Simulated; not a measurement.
# TlC6OF5: valence-band photoemission, part 2 of 3

What would valence photoemission of TlC6OF5 look like, and what sets its shape? Spin–orbit coupling is left out of the bands throughout.

DFT, PBE, plane-wave PAW, default files, scalar-relativistic (the session's first sound run).

So far: Set-up; The base run.

### Step 2. The base run (continued)

Shapes are the site's partial DOS without matrix elements, which overweights lines from ligand s bands. Emission peaks, by row, the first 40 of 79 rows:

```
          line  energy (eV)  height (%)
           F K        -13.9       6.718
           F K       -11.15       20.81
           F K       -7.898        63.6
           F K       -5.248         100
           F K      -0.9977       12.79
F K, E along x        -11.2       15.99
F K, E along x       -5.948       128.5
F K, E along x       -2.748       22.64
F K, E along x      -0.9477       19.95
F K, E along y       -13.85       7.017
F K, E along y       -11.05          22
F K, E along y       -9.398       43.81
F K, E along y       -7.898       69.42
F K, E along y       -5.198       119.8
F K, E along y      -0.9977       8.101
F K, E along z        -13.9       7.975
F K, E along z       -11.15        24.9
F K, E along z       -8.048       63.79
F K, E along z       -5.098       101.8
F K, E along z      -0.9977        10.4
           O K       -9.848       9.213
           O K       -6.048       58.59
           O K       -4.548       77.06
           O K       -1.798         100
           O K      -0.9977       86.66
           O K      -0.1477       77.85
O K, E along x       -9.848       6.888
O K, E along x       -6.748       14.04
O K, E along x       -4.498       103.4
O K, E along x       -2.498       72.13
O K, E along x       -1.798       124.8
O K, E along x      -0.9977       108.3
O K, E along x      -0.1477       125.5
O K, E along y        -20.2       10.95
O K, E along y       -9.898       10.63
O K, E along y       -6.048       127.4
O K, E along y       -4.548       65.85
O K, E along y       -2.998       29.77
O K, E along y       -1.798       23.98
O K, E along y      -0.9977       20.85
```

Recipe: projected DOS times atomic cross section and asymmetry factor (linear light, 0° from the polarisation), occupied states only, Fermi edge at 300 K, a Lorentzian width of 0.05 eV growing by 0.05 eV per eV of binding energy, and a resolution of 0.45 eV. Curves are cut 10 eV under the photon energy, above any shell that the free atom's threshold puts out of reach, or at the lower edge of the window: 8.9 eV at 21.2 eV, 28.1 eV at 60 eV, 28.1 eV at 1486.7 eV and 28.1 eV at 8047.8 eV. Matrix elements of the solid and inelastic losses aren't modelled, nor non-dipole terms, which matter above 3 keV.

How the area divides among the shells (%):

```
shell  21.2 eV  60 eV  1486.7 eV  8047.8 eV
 C 2s      0.6    4.0        3.8        1.7
 C 2p     43.0    9.5        0.2        0.0
 F 2s      0.0    6.0       27.8       17.5
 F 2p     40.6   46.5        4.2        0.4
 O 2s      0.0    1.3        3.6        2.0
 O 2p     14.8    7.1        0.4        0.0
Tl 6s      0.5    0.0        1.8        7.0
Tl 5d      0.0   25.5       58.1       70.5
```

Cross sections used, in Mb an electron:

```
shell  21.2 eV  60 eV  1486.7 eV  8047.8 eV
 C 2s     0.58   0.38     3.1e-4     2.0e-6
 C 2p      2.7   0.33     9.8e-6     1.2e-8
 F 2s        -   0.35     0.0014     1.2e-5
 F 2p      2.0    1.1     1.3e-4     2.1e-7
 O 2s        -   0.41     9.4e-4     7.3e-6
 O 2p      2.7   0.89     6.3e-5     9.4e-8
Tl 6s     0.21  0.017     4.1e-4     2.2e-5
Tl 5d        -    2.0     0.0032     5.6e-5
```

At this level the gap is 2.47 eV on the path.

### Step 3. With r²SCAN

This step: DFT, r2SCAN, plane-wave PAW, default files, scalar-relativistic.

The run is repeated with r²SCAN on the same cell, to see how much the levels hang on the functional.

File input.yaml:

```yaml
crystal:
  lattice:
    - [4.1823, 0.0, 0.0]
    - [-0.1356460491, 9.2078009095, 0.0]
    - [-1.9996716648, -2.8772402461, 9.0561951149]
  atoms:
    - { symbol: Tl, position: [0.81076, 0.64578, 0.67223] }
    - { symbol: Tl, position: [0.18924, 0.35422, 0.32777] }
    - { symbol: F, position: [0.8204, 0.9785, 0.1061] }
    - { symbol: F, position: [0.1796, 0.0215, 0.8939] }
    - { symbol: F, position: [0.351, 0.7422, 0.9856] }
    - { symbol: F, position: [0.649, 0.2578, 0.0144] }
    - { symbol: F, position: [0.1928, 0.787, 0.5008] }
    - { symbol: F, position: [0.8072, 0.213, 0.4992] }
[... 14 atom lines left out ...]
    - { symbol: C, position: [0.004, 0.8812, 0.3047] }
    - { symbol: C, position: [0.996, 0.1188, 0.6953] }
    - { symbol: C, position: [0.7395, 0.6507, 0.3177] }
    - { symbol: C, position: [0.2605, 0.3493, 0.6823] }
kpoints:
  mp_grid: { grid: [6, 4, 4] }
  band_path:
    path:
      - [[0.0, 0.0, 0.0], [0.0, -0.5, 0.0]]
      - [[-0.5, 0.0, 0.0], [0.0, 0.0, 0.0], [0.0, 0.0, -0.5]]
      - [[0.5, 0.5, -0.5], [0.0, 0.0, 0.0], [0.5, 0.0, -0.5]]
      - [[0.0, 0.5, -0.5], [0.0, 0.0, 0.0], [0.5, -0.5, 0.0]]
    npoints: 8
scf:
  occupations: { method: fermi_dirac, width: 0.02 }
  n_extra_bands: 40
hamiltonian:
  xc: r2scan
  pseudopotentials: { kind: paw }
output:
  forces: true
  stress: true
  dos:
    projected:
      site_lists:
        Tl: [0, 1]
        F: [2, 3, 4, 5, 6, 7, 8, 9, 10, 11]
        O: [12, 13]
        C: [14, 15, 16, 17, 18, 19, 20, 21, 22, 23, 24, 25]
    de: 0.05
    e_range: [-30, 12]
    nscf_kmesh: { grid: [10, 4, 4] }
  fatbands: true
```

On the command line:

```
dft run input.yaml --threads 4 --pin off --max-ram 8192MiB --backend cpu --events-out ev --progress --plain --runs-dir out
```

Wall time 3 min (4 threads of AMD EPYC 7B13 (Zen 3), shared host); peak memory 3.3 GiB.

This step gave:

```
free energy                  : -35160.1717 eV
Fermi energy                 : 4.754 eV
pressure                     : 2.287 GPa
gap on the k-mesh            : 2.821 eV
gap on the path              : 2.821 eV
least direct gap on the path : 2.907 eV
```

The electronic bands at the labelled points (eV, zero at the valence-band maximum; v1 is the highest filled band, c1 the lowest empty one):

```
     point     v4     v3     v2     v1    c1    c2    c3    c4
         Γ  -1.21  -1.14  -0.26  -0.06  3.47  3.84  4.01  4.17
   halfway  -1.24  -1.12  -0.23  -0.08  3.21  3.86  4.04  4.11
         X  -1.31  -1.10  -0.20  -0.12  3.06  3.70  4.03  4.17
 jump to Y  -0.75  -0.69  -0.25   0.00  3.67  3.75  4.49  4.56
   halfway  -1.07  -0.94  -0.28  -0.06  3.83  4.18  4.37  4.38
         Γ  -1.21  -1.14  -0.26  -0.06  3.47  3.84  4.01  4.17
   halfway  -1.24  -1.13  -0.25  -0.06  3.35  3.83  3.97  4.06
         Z  -1.31  -1.12  -0.24  -0.07  3.25  3.66  4.02  4.08
jump to R2  -0.73  -0.71  -0.18  -0.10  3.52  3.80  4.44  4.63
   halfway  -1.07  -0.94  -0.22  -0.11  3.71  4.14  4.34  4.42
         Γ  -1.21  -1.14  -0.26  -0.06  3.47  3.84  4.01  4.17
   halfway  -1.11  -0.91  -0.26  -0.08  3.75  4.31  4.35  4.46
        T2  -0.78  -0.68  -0.17  -0.06  3.45  3.88  4.43  4.53
jump to U2  -1.20  -1.06  -0.22  -0.09  2.82  3.32  4.01  4.20
   halfway  -1.20  -1.10  -0.22  -0.09  3.01  3.63  4.03  4.18
         Γ  -1.21  -1.14  -0.26  -0.06  3.47  3.84  4.01  4.17
   halfway  -1.11  -0.91  -0.27  -0.08  3.66  4.18  4.33  4.42
        V2  -0.80  -0.63  -0.22  -0.07  3.69  3.78  4.49  4.64
```

Of the projections kept (Tl s, Tl p, Tl d, F p, O p, C s, C p, not projected), the largest for each band there; the rest of the weight can lie on other orbitals:

```
point        v4        v3        v2        v1         c1         c2        c3         c4
    Γ  C p 0.69  O p 0.61  C p 0.59  C p 0.53   C p 0.29  Tl p 0.73  C p 0.75  Tl p 0.55
    X  C p 0.70  O p 0.60  C p 0.59  C p 0.53  Tl p 0.46  Tl p 0.39  C p 0.77   C p 0.84
    Y  C p 0.72  C p 0.73  C p 0.61  C p 0.50  Tl p 0.65  Tl p 0.74  C p 0.68   C p 0.81
    Γ  C p 0.69  O p 0.61  C p 0.59  C p 0.53   C p 0.29  Tl p 0.73  C p 0.75  Tl p 0.55
    Z  C p 0.69  O p 0.61  C p 0.59  C p 0.52  Tl p 0.43   C p 0.25  C p 0.64  Tl p 0.42
   R2  C p 0.73  C p 0.73  C p 0.60  C p 0.50  Tl p 0.61  Tl p 0.77  C p 0.78   C p 0.80
```

The DOS has structure finer than the step of the table below, so its rows give means over 2 eV, whole bins alone (the curve runs from -28.5 to 12.7 eV). Peaks (eV: height): total -27.5: 40, -27.3: 40, -21.3: 40, -10.3: 138; F 2p -9.3: 18.7, -6.1: 21.7, -5.7: 36.9, -5.4: 22.2; C 2p -18.0: 13.9, -14.5: 13.3, -9.7: 19.0, 9.3: 15.8; Tl 5d -10.3: 131; O 2p -1.9: 5.46, -1.0: 6.01, -0.2: 4.81, 0.0: 4.88.

The DOS by E, zero at the valence-band maximum; means over each step; 7 of 10 lines; values in states/eV/cell:

```
E (eV)   total     F 2p     C 2p    Tl 5d    O 2p    Tl 6s     C 2s
   -24       0        0        0        0       0        0        0
   -22    2.00  0.00341    0.274  0.00317  0.0902  0.00502    0.399
   -20       0        0        0        0       0        0        0
   -18    2.00   0.0657    0.697   4.1e-4  1.3e-4   2.9e-4     1.02
   -16   0.254   0.0347   0.0689        0  1.8e-4   2.1e-5    0.122
   -14    3.75    0.438     1.14  0.00322  0.0172  0.00197     1.70
   -12    4.00     1.27     1.55   0.0494  0.0541  0.00198    0.635
   -10    16.0     3.25     2.16     9.83   0.147   0.0130    0.162
    -8    10.7     6.35     3.46   0.0364   0.321    0.128   0.0994
    -6    13.2     10.3     1.34   0.0377   0.949    0.226    0.154
    -4    8.11     3.85     1.92   0.0201    1.03    0.941    0.148
    -2    4.78    0.767     1.59   0.0128    1.60    0.505   0.0547
     0    3.14    0.471     1.82  0.00246   0.639   0.0779  0.00454
     2  0.0302  0.00259  0.00558        0  3.1e-4   7.5e-5  0.00249
     4    7.59    0.596     3.72  0.00184   0.176   0.0382    0.323
     6    4.66    0.269    0.877  0.00214   0.198   0.0476    0.180
     8    4.62    0.540     1.86   4.1e-4  0.0844  0.00329    0.201
    10    10.2    0.596     2.77   2.9e-4   0.124  0.00253     1.05
```

This run's widths, added to any smearing of the DOS itself: Gaussian 0.35 eV, Lorentzian 0.2 eV plus 0.08 an eV of depth. Intensity against binding energy, zero at the valence-band maximum; values in % of the maximum within 13 eV:

```
binding energy (eV)  21.2 eV  40.8 eV  900 eV  1486.7 eV  9251.7 eV
                  0     57.2     16.4    2.06       1.10       1.54
                  2     39.2     14.8    3.12       1.95       3.44
                  4     52.6     23.4    5.84       3.30       5.58
                  6     86.1     49.7    11.4       5.31       3.37
                  8     84.2     41.6    12.8       8.43       6.88
                 10        -     86.8    79.9       78.4       77.8
                 12        -     20.6    15.5       12.7       11.2
                 14        -     7.83    6.71       4.52       3.22
                 16        -     4.07    3.77       2.41       1.60
                 18        -     4.61    4.58       2.65       1.48
                 20        -     2.11    3.59       2.10       1.20
                 22        -     2.53    5.78       3.28       1.77
                 24        -     1.29    4.54       2.62       1.45
                 26        -     2.58    13.3       7.59       4.09
                 28        -     6.05    33.8       19.2       10.2
```

Spectra as before, but with a recipe of its own (widths, and in some runs the light), which changes peak heights and what is resolved: Gaussian 0.35 eV, Lorentzian 0.2 eV plus 0.08 times the binding energy, linear light, analyser at 10°, Fermi edge at 20 K; some photon energies differ too.

Side by side:

```
                         quantity  this run  base run  difference
             gap on the path (eV)    2.8213    2.4694       0.352
least direct gap on the path (eV)     2.907    2.5543       0.353
           gap on the k-mesh (eV)    2.8213    2.4694       0.352
```

One result that differs is the gap on the k-mesh, 2.82 eV against 2.47 eV.

At this level the gap is 2.82 eV on the path.

### Step 4. With LDA

This step: DFT, LDA, plane-wave PAW, default files, scalar-relativistic.

The run is repeated with LDA on the same cell, to see how much the levels hang on the functional.

Changes to input.yaml since step 3:

```diff
@@ -45,3 +45,3 @@
 hamiltonian:
-  xc: r2scan
+  xc: lda
   pseudopotentials: { kind: paw }
```

Elapsed: 1.8 min, on 4 threads; peak memory 2.2 GiB.

This step gave:

* free energy: -34244.2456 eV
* Fermi energy: 4.392 eV
* pressure: -0.6616 GPa
* gap on the k-mesh: 2.235 eV
* gap on the path: 2.235 eV
* least direct gap on the path: 2.321 eV

Electronic bands along the path, in eV, zero at the valence-band maximum; v1 is the highest filled band, c1 the lowest empty one:

```
     point     v4     v3     v2     v1    c1    c2    c3    c4
         Γ  -1.14  -1.03  -0.26  -0.06  2.88  3.26  3.59  3.69
   halfway  -1.17  -1.01  -0.23  -0.08  2.63  3.31  3.54  3.67
         X  -1.25  -0.99  -0.20  -0.12  2.47  3.15  3.61  3.78
 jump to Y  -0.70  -0.65  -0.25   0.00  3.17  3.24  4.03  4.12
   halfway  -1.01  -0.89  -0.28  -0.06  3.26  3.63  3.89  3.94
         Γ  -1.14  -1.03  -0.26  -0.06  2.88  3.26  3.59  3.69
   halfway  -1.17  -1.02  -0.25  -0.06  2.76  3.26  3.44  3.63
         Z  -1.24  -1.01  -0.24  -0.07  2.67  3.10  3.53  3.58
jump to R2  -0.68  -0.66  -0.18  -0.11  3.02  3.28  4.02  4.20
   halfway  -1.01  -0.88  -0.22  -0.11  3.14  3.60  3.89  3.90
         Γ  -1.14  -1.03  -0.26  -0.06  2.88  3.26  3.59  3.69
   halfway  -1.04  -0.85  -0.26  -0.08  3.19  3.77  3.89  3.96
        T2  -0.73  -0.64  -0.17  -0.07  2.94  3.36  3.98  4.13
jump to U2  -1.13  -0.95  -0.22  -0.09  2.23  2.78  3.62  3.81
   halfway  -1.14  -0.99  -0.22  -0.09  2.43  3.09  3.64  3.78
         Γ  -1.14  -1.03  -0.26  -0.06  2.88  3.26  3.59  3.69
   halfway  -1.04  -0.85  -0.28  -0.08  3.09  3.66  3.90  3.94
        V2  -0.76  -0.58  -0.22  -0.07  3.19  3.28  4.06  4.12
```

Of the projections kept (Tl s, Tl p, Tl d, F s, F p, O s, O p, C s, C p, not projected), the largest for each band there; the rest of the weight can lie on other orbitals:

```
point        v4        v3        v2        v1         c1         c2         c3         c4
    Γ  C p 0.67  O p 0.63  C p 0.58  C p 0.52   C p 0.27  Tl p 0.73   C p 0.47   C p 0.47
    X  C p 0.69  O p 0.62  C p 0.58  C p 0.52  Tl p 0.47  Tl p 0.37   C p 0.67   C p 0.83
    Y  C p 0.70  C p 0.72  C p 0.60  C p 0.49  Tl p 0.65  Tl p 0.72   C p 0.50   C p 0.34
    Γ  C p 0.67  O p 0.63  C p 0.58  C p 0.52   C p 0.27  Tl p 0.73   C p 0.47   C p 0.47
    Z  C p 0.68  O p 0.64  C p 0.58  C p 0.51  Tl p 0.43   C p 0.24  Tl p 0.62  Tl p 0.43
   R2  C p 0.71  C p 0.71  C p 0.59  C p 0.49  Tl p 0.60  Tl p 0.75   C p 0.76   C p 0.29
```

The DOS has structure finer than the step of the table below, so its rows give means over 2 eV, whole bins alone (the curve runs from -27.8 to 11.7 eV). Peaks (eV: height): total -25.9: 40, -20.0: 40, -16.9: 40, -9.9: 121; F 2p -5.8: 19.9, -5.4: 19.7, -5.1: 23.6, -4.7: 17.2; C 2p -16.9: 14.9, -13.5: 13.4, -9.4: 16.8, 8.5: 15.1; Tl 5d -9.9: 112; O 2p -5.9: 4.75, -1.8: 5.58, -1.0: 9.85, -0.1: 5.71.

Table of DOS by E, zero at the valence-band maximum; means over each step; 7 of 10 lines; values in states/eV/cell:

```
E (eV)  total     F 2p    C 2p    Tl 5d     O 2p    Tl 6s    C 2s
   -26   10.0    0.270    1.13   2.3e-4  0.00200  0.00118   0.829
   -24      0        0       0        0        0        0       0
   -22      0        0       0        0        0        0       0
   -20   2.00  0.00344   0.290  0.00361    0.104  0.00556   0.404
   -18      0        0       0        0        0        0       0
   -16   2.00   0.0592   0.745   4.7e-4   1.9e-5   3.3e-4   0.988
   -14   4.00    0.510    1.21  0.00424   0.0147  0.00243    1.75
   -12   2.56    0.889   0.938   0.0282   0.0241  0.00131   0.379
   -10   15.9     2.66    2.48     9.78    0.159   0.0148   0.280
    -8   10.3     5.96    3.38   0.0910    0.182   0.0784   0.174
    -6   13.0     9.66    1.59   0.0488    0.990    0.279   0.112
    -4   10.1     5.49    2.07   0.0247     1.06     1.04   0.209
    -2   4.44    0.845    1.52   0.0137     1.42    0.352  0.0473
     0   3.60    0.545    1.91  0.00360    0.842    0.129  0.0136
     2  0.503   0.0492  0.0993        0  0.00705  0.00404  0.0498
     4   9.01    0.698    3.98  0.00275    0.277   0.0508   0.375
     6   4.61    0.395    1.30  0.00146    0.149   0.0320   0.155
     8   7.31    0.574    3.13   4.5e-4    0.133  0.00298   0.361
    10   9.73    0.474   0.968   2.4e-4   0.0864  0.00214    1.09
```

The two runs compared:

```
                         quantity  this run  base run  difference
             gap on the path (eV)    2.2347    2.4694      -0.235
least direct gap on the path (eV)    2.3209    2.5543      -0.233
           gap on the k-mesh (eV)    2.2347    2.4694      -0.235
```

The two runs differ clearly in the gap on the path: 2.23 eV against 2.47 eV.

At this level the gap is 2.23 eV on the path.

### Step 5. A coarser DOS mesh

This step: DFT, PBE, plane-wave PAW, default files, scalar-relativistic.

A coarser mesh is cheaper; this run shows what it does to the DOS. The DOS is also smeared by Gaussians here, in place of tetrahedra.

Changes to input.yaml since step 4:

```diff
@@ -34,9 +34,2 @@
   mp_grid: { grid: [6, 4, 4] }
-  band_path:
-    path:
-      - [[0.0, 0.0, 0.0], [0.0, -0.5, 0.0]]
-      - [[-0.5, 0.0, 0.0], [0.0, 0.0, 0.0], [0.0, 0.0, -0.5]]
-      - [[0.5, 0.5, -0.5], [0.0, 0.0, 0.0], [0.5, 0.0, -0.5]]
-      - [[0.0, 0.5, -0.5], [0.0, 0.0, 0.0], [0.5, -0.5, 0.0]]
-    npoints: 8
 scf:
@@ -45,3 +38,3 @@
 hamiltonian:
-  xc: lda
+  xc: pbe
   pseudopotentials: { kind: paw }
@@ -59,3 +52,3 @@
     e_range: [-30, 12]
-    nscf_kmesh: { grid: [10, 4, 4] }
-  fatbands: true
+    nscf_kmesh: { grid: [4, 1, 1] }
+    method: { smearing: { sigma: 0.1, scheme: gaussian } }
```

It took 36 s on 4 threads; peak memory 2.1 GiB; 2.3 min of CPU time.

Numbers from this step:

* free energy: -35106.2937 eV
* Fermi energy: 4.866 eV
* pressure: 5.588 GPa
* gap on the k-mesh: 2.469 eV

(Continued in part 3 of 3.)

[Logs are printed without paths, hosts, clocks, repeated set-up lines and the standing remarks that a program may print on its own settings, such as how far it seeks lower states.]

[Hosts, paths, dates, database ids (printed as entryN), source tags and the programs' standing remarks are cut or masked in the printed files.]

[Maps of the electrostatic potential energy from the program leave out the sawtooth potential of an applied field or a dipole correction, so their vacuum need not be flat; work functions include it.]

[Peak lists hold at most the 14 tallest peaks of each spectrum; further lines can be left out.]
